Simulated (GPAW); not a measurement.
Planning a run of GPAW 26.7.0 on H6PbCNCl3 (Pm). The input:

```python
import json
import numpy as np
from gpaw.mpi import world
from gpaw import GPAW

calc = GPAW('gs.gpw').fixed_density(kpts={'size': (2, 2, 2), 'gamma': True},
    nbands=281,
    convergence={'bands': 241},
    txt='nscf.txt')
calc.write('full.gpw', mode='all')
res = {}
kpts = calc.get_ibz_k_points()
res['kpts'] = kpts
res['eigenvalues'] = [calc.get_eigenvalues(kpt=k) for k in range(len(kpts))]
res['n_electrons'] = calc.get_number_of_electrons()

if world.rank == 0:
    with open('result.json', 'w') as f:
        json.dump(res, f, default=lambda x: x.tolist())
```

```sh
mpirun -n 8 gpaw python run.py
```

The stored states that it reads are on a 2×2×2 mesh. The structure is monoclinic, space group Pm (No. 6). The conventional cell has a = 5.753 Å, b = 5.765 Å, c = 5.855 Å, α = 90.00°, β = 90.03°, γ = 90.00°. Nearest to H lie 1 C at 1.09 Å. Nearest to H lie 1 N at 1.04 Å. H has 1 N at 1.04 Å nearest. Nearest to Pb lie 6 Cl at 2.88 to 2.99 Å. Nearest to C lie 3 H at 1.09 Å and 1 N at 1.49 Å. Farther neighbours and most contacts between anions are not listed.

Q: How long will it take on 8 MPI ranks of AMD EPYC 7R43, shared host, and how much memory?

It took 1.9 min; on shared hardware allow 58 s to 3.8 min. Peak host memory was 2.9 GiB.

[Paths, hosts, dates, memory and timing lines, banners, echoed tables and standing remarks are left out of the program output.]

[Logs are printed without paths, hosts, clocks, repeated set-up lines and the standing remarks that a program may print on its own settings, such as how far it seeks lower states.]

[Runs of the session that timed out or met a known fault of the program may be left out.]

[Hosts, paths, dates, database ids (printed as entryN), source tags and the programs' standing remarks are cut or masked in the printed files.]
